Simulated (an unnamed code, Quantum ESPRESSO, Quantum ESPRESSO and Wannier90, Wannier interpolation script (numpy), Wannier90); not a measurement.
## Spin Hall response of SbAs

Aim: the intrinsic spin Hall conductivity of SbAs and its change with filling.

Main program and level: Quantum ESPRESSO and Wannier90; PBE, plane waves, spinors with spin–orbit coupling; Wannier interpolation.

Report form: the programs' logs are mostly left out.

## Step 1: Starting point

The structure is trigonal, space group R3m (No. 160). The conventional cell has a = 4.065 Å, b = 4.065 Å, c = 11.150 Å, α = 90.00°, β = 90.00°, γ = 120.00°. Sb has 6 As at 2.73 to 3.30 Å nearest. Nearest to As lie 6 Sb at 2.73 to 3.30 Å. Farther neighbours are not listed.

The cell is taken from the Materials Project. The cell comes from a database of computed structures and need not be a phase that has been made.

## Step 2: Self-consistent run

A spin Hall current needs spin–orbit coupling here, so the states are spinors from the start. The run fixes the density and the energy scale for the windows of the Wannier step.

File scf.in:

```
&control
  calculation = 'scf', prefix = 'w', outdir = './tmp', pseudo_dir = './pseudo'
/
&system
  ibrav = 0, nat = 2, ntyp = 2
  ecutwfc = 57
  occupations = 'smearing', smearing = 'mv', degauss = 0.009996
  nbnd = 39
  noncolin = .true., lspinorb = .true.
/
&electrons
  conv_thr = 1e-09, mixing_beta = 0.4, mixing_mode = 'plain', electron_maxstep = 100
/
CELL_PARAMETERS angstrom
 2.03271412 1.17358805 3.71659430
 -2.03271412 1.17358805 3.71659430
 0.00000000 -2.34717609 3.71659430
ATOMIC_SPECIES
 Sb 1.0 Sb.upf
 As 1.0 As.upf
ATOMIC_POSITIONS crystal
 Sb 0.22909841 0.22909841 0.22909841
 As 0.77089959 0.77089959 0.77089959
K_POINTS automatic
 6 6 6 0 0 0
```

On the command line:

```bash
> OMP_NUM_THREADS=1 mpirun -n 4 pw.x -nk 4 -in scf.in > scf.out
```

The job ended after 26 s (4 MPI ranks of Arm Neoverse V2, shared host; 1.7 min of CPU time).

Read from the output:

* Fermi energy: 10.22 eV

The run, held to time reversal, converged; its Fermi energy lies at 10.22 eV on this program's zero.

## Step 3: States along a path

A path that lies mostly off the mesh serves as the test of the interpolation.

File bands.in:

```
&control
  calculation = 'bands', prefix = 'w', outdir = './tmp', pseudo_dir = './pseudo', verbosity = 'low'
/
&system
  ibrav = 0, nat = 2, ntyp = 2
  ecutwfc = 57
  occupations = 'smearing', smearing = 'mv', degauss = 0.009996
  nbnd = 39
  noncolin = .true., lspinorb = .true.
/
&electrons
  conv_thr = 1e-09, mixing_beta = 0.4, mixing_mode = 'plain', electron_maxstep = 100, diago_full_acc = .true.
/
CELL_PARAMETERS angstrom
 2.03271412 1.17358805 3.71659430
 -2.03271412 1.17358805 3.71659430
 0.00000000 -2.34717609 3.71659430
ATOMIC_SPECIES
 Sb 1.0 Sb.upf
 As 1.0 As.upf
ATOMIC_POSITIONS crystal
 Sb 0.22909841 0.22909841 0.22909841
 As 0.77089959 0.77089959 0.77089959
K_POINTS crystal_b
6
 0.00000000 0.00000000 0.00000000 10
 -0.50000000 -0.50000000 -0.50000000 10
 -0.23314036 -0.76685964 -0.50000000 10
 0.23314036 -0.50000000 -0.23314036 10
 -0.00000000 -0.50000000 -0.00000000 10
 0.00000000 0.00000000 0.00000000 10
```

On the command line:

```bash
> OMP_NUM_THREADS=1 mpirun -n 4 pw.x -nk 4 -in bands.in > bands.out
```

Run time: 41 s. Hardware: 4 MPI ranks.

## Step 4: Non-self-consistent run

This interface needs every point of a uniform mesh, without symmetry, and many empty states for the outer window.

File nscf.in:

```
&control
  calculation = 'nscf', prefix = 'w', outdir = './tmp', pseudo_dir = './pseudo', verbosity = 'low'
/
&system
  ibrav = 0, nat = 2, ntyp = 2
  ecutwfc = 57
  occupations = 'smearing', smearing = 'mv', degauss = 0.009996
  nbnd = 46
  noncolin = .true., lspinorb = .true.
  nosym = .true., noinv = .true.
/
&electrons
  conv_thr = 1e-09, mixing_beta = 0.4, mixing_mode = 'plain', electron_maxstep = 100, diago_full_acc = .true.
/
CELL_PARAMETERS angstrom
 2.03271412 1.17358805 3.71659430
 -2.03271412 1.17358805 3.71659430
 0.00000000 -2.34717609 3.71659430
ATOMIC_SPECIES
 Sb 1.0 Sb.upf
 As 1.0 As.upf
ATOMIC_POSITIONS crystal
 Sb 0.22909841 0.22909841 0.22909841
 As 0.77089959 0.77089959 0.77089959
K_POINTS crystal
64
 0.0000000000 0.0000000000 0.0000000000 0.01562500
 0.0000000000 0.0000000000 0.2500000000 0.01562500
 0.0000000000 0.0000000000 0.5000000000 0.01562500
 ... (the rest of the uniform mesh)
```

On the command line:

```bash
> OMP_NUM_THREADS=1 mpirun -n 4 pw.x -nk 4 -in nscf.in > nscf.out
```

Elapsed: 61 s, on 4 MPI ranks.

## Step 5: The interface to Wannier90

Overlaps between neighbouring points give spreads and the position operator; the spin matrices serve the spin current.

File pw2wan.in:

```
&inputpp
  outdir = './tmp', prefix = 'w', seedname = 'w'
  write_mmn = .true., write_amn = .true., write_spn = .true., spn_formatted = .true.
/
```

On the command line:

```bash
> OMP_NUM_THREADS=1 mpirun -n 4 pw2wannier90.x -in pw2wan.in > pw2wannier90.out
```

Elapsed: 9.7 s, on 4 MPI ranks; 38 s of CPU time.

## Step 6: Wannier90

The subspace is chosen for smoothness across the zone with the frozen states kept; with no localisation steps the functions are the projections of the trial orbitals on that subspace.

File w.win:

```
num_wann = 16
num_bands = 26
exclude_bands = 1-20
dis_win_max = 18.27
dis_froz_max = 11.31
dis_num_iter = 40
dis_conv_tol = 1e-7
dis_mix_ratio = 0.8
num_iter = 0
conv_tol = 1e-6
conv_window = 4
num_print_cycles = 50
guiding_centres = true
spinors = true
spn_formatted = true
write_u_matrices = true
begin projections
f=0.229098,0.229098,0.229098:s;p
f=0.770900,0.770900,0.770900:s;p
end projections
begin unit_cell_cart
ang
 2.03271412 1.17358805 3.71659430
 -2.03271412 1.17358805 3.71659430
 0.00000000 -2.34717609 3.71659430
end unit_cell_cart
begin atoms_frac
Sb 0.22909841 0.22909841 0.22909841
As 0.77089959 0.77089959 0.77089959
end atoms_frac
mp_grid = 4 4 4
begin kpoints
 0.0000000000 0.0000000000 0.0000000000
 0.0000000000 0.0000000000 0.2500000000
 0.0000000000 0.0000000000 0.5000000000
 ... (the rest of the uniform mesh)
end kpoints
```

On the command line:

```bash
> OMP_NUM_THREADS=1 mpirun -n 4 wannier90.x w > wannier90.out
```

Numbers from this step:

| Property | Result |
| --- | --- |
| gauge-invariant spread | 22.28 Å² |
| diagonal spread | 0.05841 Å² |
| off-diagonal spread | 10.44 Å² |
| total spread | 32.78 Å² |

## Step 7: Check of the interpolation

Before any sum the model is held against the path.

File w.win:

```
(the same file with)
geninterp = true
```

On the command line:

```bash
> OMP_NUM_THREADS=1 postw90.x w > geninterp.out
```

Wannier model against the run's bands. The electronic bands at the labelled points (eV, zero at the Fermi level; # counts the bands kept):

```
  point     #5     #6     #7     #8     #9    #10   #11   #12
      Γ  -1.80  -1.80  -1.58  -1.58   2.15   2.15  2.92  2.92
halfway  -1.47  -1.47  -0.97  -0.97   1.42   1.42  1.94  1.94
      T  -1.28  -1.28  -0.58  -0.58   0.58   0.58  0.95  0.95
halfway  -3.35  -3.24  -0.28  -0.20   0.65   0.71  3.65  3.82
     H2  -4.83  -4.74  -1.04  -1.03   1.05   1.07  5.20  5.29
halfway  -3.27  -3.11  -3.03  -2.84   2.84   2.87  3.17  3.30
     H0  -4.83  -4.74  -1.04  -1.03   1.05   1.07  5.20  5.30
halfway  -2.81  -2.69  -1.96  -1.86   0.53   0.58  2.93  3.04
      L  -2.23  -2.23  -0.43  -0.43  -0.12  -0.12  0.54  0.54
halfway  -2.02  -2.00  -1.31  -1.21   1.19   1.28  1.84  1.92
      Γ  -1.80  -1.80  -1.58  -1.58   2.15   2.15  2.92  2.92
```

The same for DFT:

```
point     #5     #6     #7     #8     #9    #10   #11   #12
    Γ  -1.80  -1.80  -1.58  -1.58   1.86   1.86  2.77  2.77
    T  -1.28  -1.28  -0.58  -0.58   0.58   0.58  0.95  0.95
   H2  -4.83  -4.74  -1.03  -1.02   1.05   1.07  4.71  4.82
   H0  -4.83  -4.74  -1.03  -1.02   1.05   1.07  4.71  4.82
    L  -2.23  -2.23  -0.43  -0.43  -0.12  -0.12  0.54  0.54
    Γ  -1.80  -1.80  -1.58  -1.58   1.86   1.86  2.77  2.77
```

Read from the output:

```
miss along the path near the Fermi energy, r.m.s.  : 0.0278 eV
miss along the path near the Fermi energy, largest : 0.1381 eV
```

## Step 8: Sums over the zone

The spin Berry curvature peaks sharply where spin–orbit coupling splits states near the Fermi energy, so the sum is repeated on finer meshes, and a temperature smooths the occupation step.

A script takes Wannier90's subspace and gauge as they are, with no iterations of its own, and reads the exact spin matrices. Pairs of states closer than 0.02 eV are damped in the spin and orbital sums (the key broadening serves the optics alone). Meshes are rounded to multiples of the Wannier mesh, and the results are averaged over the point group, which imposes its zeros and equalities. 

File berry.in:

```
seed = w
model = wannier90
reduce_mesh = true
fermi_energy = 10.22164
temperature = 100
threads = 4
electrons = 10
meshes = 28 28 28  64 64 64  92 92 92
outer_window = -3.51 18.27
frozen_window = -3.51 11.31
broadening = 0.1
plane = -0.5 -0.5 -0.0  1 0 0  0 1 0
plane_points = 61
node_window = 0.2
node_mesh = 14
filled_bands = 10
```

On the command line:

```bash
> python berry.py berry.in
```

It took 25 s on 4 threads; peak memory 0.13 GiB.

Counting electrons on the dense mesh moves the Fermi energy by +69 meV from the typed one; the mesh and smearing of the self-consistent run and the miss of the model all enter. All sums of the script use the moved value.

The model follows the run's bands within 1.09 eV of the Fermi energy to 28 meV r.m.s. and 138 meV at worst, inside the 50 and 400 meV that were set as limits.

On the meshes from coarse to fine the spin Hall component z:xy at 100 K reads 689, 664 and 656 (hbar/e) S/cm. The last step changes it by about 1 %, so at the Fermi energy the sum has settled for this model.

T = 100 K, mesh [92, 92, 92]; the frozen window ends at +1.1 eV, and values beyond are untested. The spin Hall conductivity by shift of the Fermi energy, zero at the neutral filling; values in (hbar/e) S/cm:

```
shift of the Fermi energy (eV)   z:xy  x:yz   y:zx
                         -1.50    109  89.7  -34.4
                         -1.40   10.6  67.5  -27.2
                         -1.30   29.2  28.2   13.5
                         -1.20     75  16.7   62.3
                         -1.10    101   5.8   33.5
                         -1.00    116   5.5   13.3
                         -0.90    131    10   -8.7
                         -0.80    155  18.6  -33.6
                         -0.65    150  47.1  -43.2
                         -0.55    140  93.1  -25.8
                         -0.45    155   152    9.4
                         -0.35    151   111   10.2
                         -0.25    193   134   42.8
                         -0.15    290   207    118
                         -0.05    475   238   96.1
                          0.00    656   271    105
                          0.05    847   324   89.3
                          0.15   1033   467    151
                          0.25   1021   453    119
                          0.35    792   370  -32.4
                          0.45    641   324   -138
                          0.55    517   303   -228
                          0.65    513   300   -280
                          0.80    676   343   -227
                          0.90    558   340   -136
                          1.00    455   342  -38.2
                          1.10    348   352   87.1
                          1.20    186   366    150
                          1.30  -40.1   354    151
                          1.40   -222   322    128
                          1.50   -317   293    114
```

Sign(Ω) log10(1 + |Ω|/Å²), Ω along y of the filled states over k along [1.0, 0.0, 0.0] and k along [0.0, 1.0, 0.0].

Ten even steps from '0' (-1.26) to '9' (1.26), each cell a mean:
```
444444444444338797655555555554
444444444444279997655555555544
444444444443135897665555555444
444444444542126787665555544444
444444445432357777665555444444
444444554324677666655544444444
444445443346777666655444444444
444444323577776665554444444444
343321246777766655444333333333
152113567777666554443332211011
698456777766665544333332211002
799887766666554433332222345103
889887766655544333222234688748
666666666555443332222357876656
555555555544433322224676555555
555555555443333222356655455555
555555554443333223576544555555
555555444433222246765455555555
555554444433212378754555555555
555444444433201468655555555555
554444444443200027555555555555
544444444443202166555555555555
```
Columns: k along [1.0, 0.0, 0.0] from -0.5 to 0.5; rows upwards: k along [0.0, 1.0, 0.0] from -0.5 to 0.5.

Touching points found near the Fermi energy:

```
     k1       k2       k3  lower band of the model  E - EF (eV)  Chern number (0: line or unresolved)
 0.2237   0.2237   0.3622                        9         0.09                                     0
 0.3622   0.2237   0.2237                        9         0.09                                     0
 0.2237   0.3622   0.2237                        9         0.09                                     0
-0.3222  -0.2091  -0.2091                        9       -0.187                                     0
-0.2091  -0.3222  -0.2091                        9       -0.187                                     0
-0.2091  -0.2091  -0.3222                        9       -0.187                                     0
 0.0936   0.0936   0.4176                       11       -0.031                                     0
 0.0936   0.4176   0.0936                       11       -0.031                                     0
 0.4176   0.0936   0.0936                       11       -0.031                                     0
 -0.116   -0.116  -0.3994                       11        0.055                                     0
-0.3994   -0.116   -0.116                       11        0.055                                     0
 -0.116  -0.3994   -0.116                       11        0.055                                     0
-0.0416   -0.087  -0.4873                       11       -0.015                                     0
 -0.087  -0.4873  -0.0416                       11       -0.015                                     0
-0.4873   -0.087  -0.0416                       11       -0.015                                     0
-0.4873  -0.0416   -0.087                       11       -0.015                                     0
 -0.087  -0.0416  -0.4873                       11       -0.015                                     0
-0.0416  -0.4873   -0.087                       11       -0.015                                     0
 0.0416    0.087   0.4873                       11       -0.015                                     0
 0.4873   0.0416    0.087                       11       -0.015                                     0
  0.087   0.4873   0.0416                       11       -0.015                                     0
 0.4873    0.087   0.0416                       11       -0.015                                     0
  0.087   0.0416   0.4873                       11       -0.015                                     0
 0.0416   0.4873    0.087                       11       -0.015                                     0
```

## Step 9: Spin Hall conductivity by postw90

postw90 gives one component by its own formula, as a check of size and sign.

File w.win:

```
(the same file with)
berry = true
berry_task = shc
shc_method = qiao
berry_kmesh = 36 36 36
shc_alpha = 1
shc_beta = 2
shc_gamma = 3
kubo_adpt_smr = false
kubo_smr_fixed_en_width = 0.1
fermi_energy_min = 9.2216
fermi_energy_max = 11.2216
fermi_energy_step = 0.1
```

On the command line:

```bash
> OMP_NUM_THREADS=1 mpirun -n 4 postw90.x w > shc.out
```

T = 0 K, mesh [36, 36, 36]; the frozen window ends at +1.1 eV, and values beyond are untested. Spin Hall conductivity, z:xy against shift of the Fermi energy, zero at the Fermi energy typed for the model:

```
shift of the Fermi energy (eV)  spin Hall conductivity, z:xy ((hbar/e) S/cm)
                        -1.000                                           121
                        -0.900                                           109
                        -0.800                                           148
                        -0.700                                           165
                        -0.600                                           166
                        -0.500                                           197
                        -0.400                                           176
                        -0.300                                           252
                        -0.200                                           184
                        -0.100                                           369
                         0.000                                           432
                         0.100                                           758
                         0.200                                           894
                         0.300                                           915
                         0.400                                           872
                         0.500                                           631
                         0.600                                           523
                         0.700                                           422
                         0.800                                           441
                         0.900                                           501
                         1.000                                           394
```

The scan is centred on the Fermi energy typed for the model. At zero temperature and on this coarse mesh it is a rough check: at zero shift it gives 432, and the dense sum at 100 K gave 656 for this component, at a Fermi energy moved by +69 meV. The two also damp close pairs of states differently (0.1 and 0.02 eV), which matters where spin–orbit splittings are that small.

## Step 10: Size in conductance quanta

The volume an atom is 26.60 Å³, and its cube root, d = 2.99 Å, serves as a length scale. One conductance quantum over that length gives (e²/h)/d = 3.874×10⁻⁵ S / 2.99×10⁻⁸ cm = 1296 S/cm. The computed 656 (ħ/e) × S/cm is 0.51 of that. For a sample with a resistivity of 50 μΩ cm (σ = 2×10⁴ S/cm, a value assumed for the example) the spin Hall angle, θ = (2e/ħ) σ_s/σ, would be 2 × 656/20000 = 6.6 %; authors who leave out the factor 2 quote half of that.

## Step 11: Outcome

* spin Hall conductivity z:xy (spin:current,field) at 100 K: 656 (hbar/e) S/cm
* Wannier functions: 16, miss along the path 28 meV r.m.s. near the Fermi energy

In words: The spin Hall conductivity z:xy is 656 (hbar/e) S/cm, a sizeable value. Within ±0.9 eV this spin Hall component is largest in size, about 1080, with the Fermi energy shifted by 0.20 eV; away from zero shift the mesh wasn't checked. The curvature on the map reaches about 38 Å². Only the intrinsic part is computed; wherever there are carriers, scattering adds side-jump and skew parts of either sign. The cell comes from a database of computed structures and need not be a phase that has been made.

[Logs and program files are shortened in this print: banners, set-up blocks, solver, clock and traceback lines can be left out without a mark of their own.]

[Logs are printed without paths, hosts, clocks, repeated set-up lines and the standing remarks that a program may print on its own settings, such as how far it seeks lower states.]

[Hosts, paths, dates, database ids (printed as entryN), source tags and the programs' standing remarks are cut or masked in the printed files.]

[Where a cell is said to come from a database of computed structures, the database is the Materials Project.]

[Lattice constants of own cells that a recipe calls measured were typed without a cited source.]

[This study's Quantum ESPRESSO runs used version 7.5.]
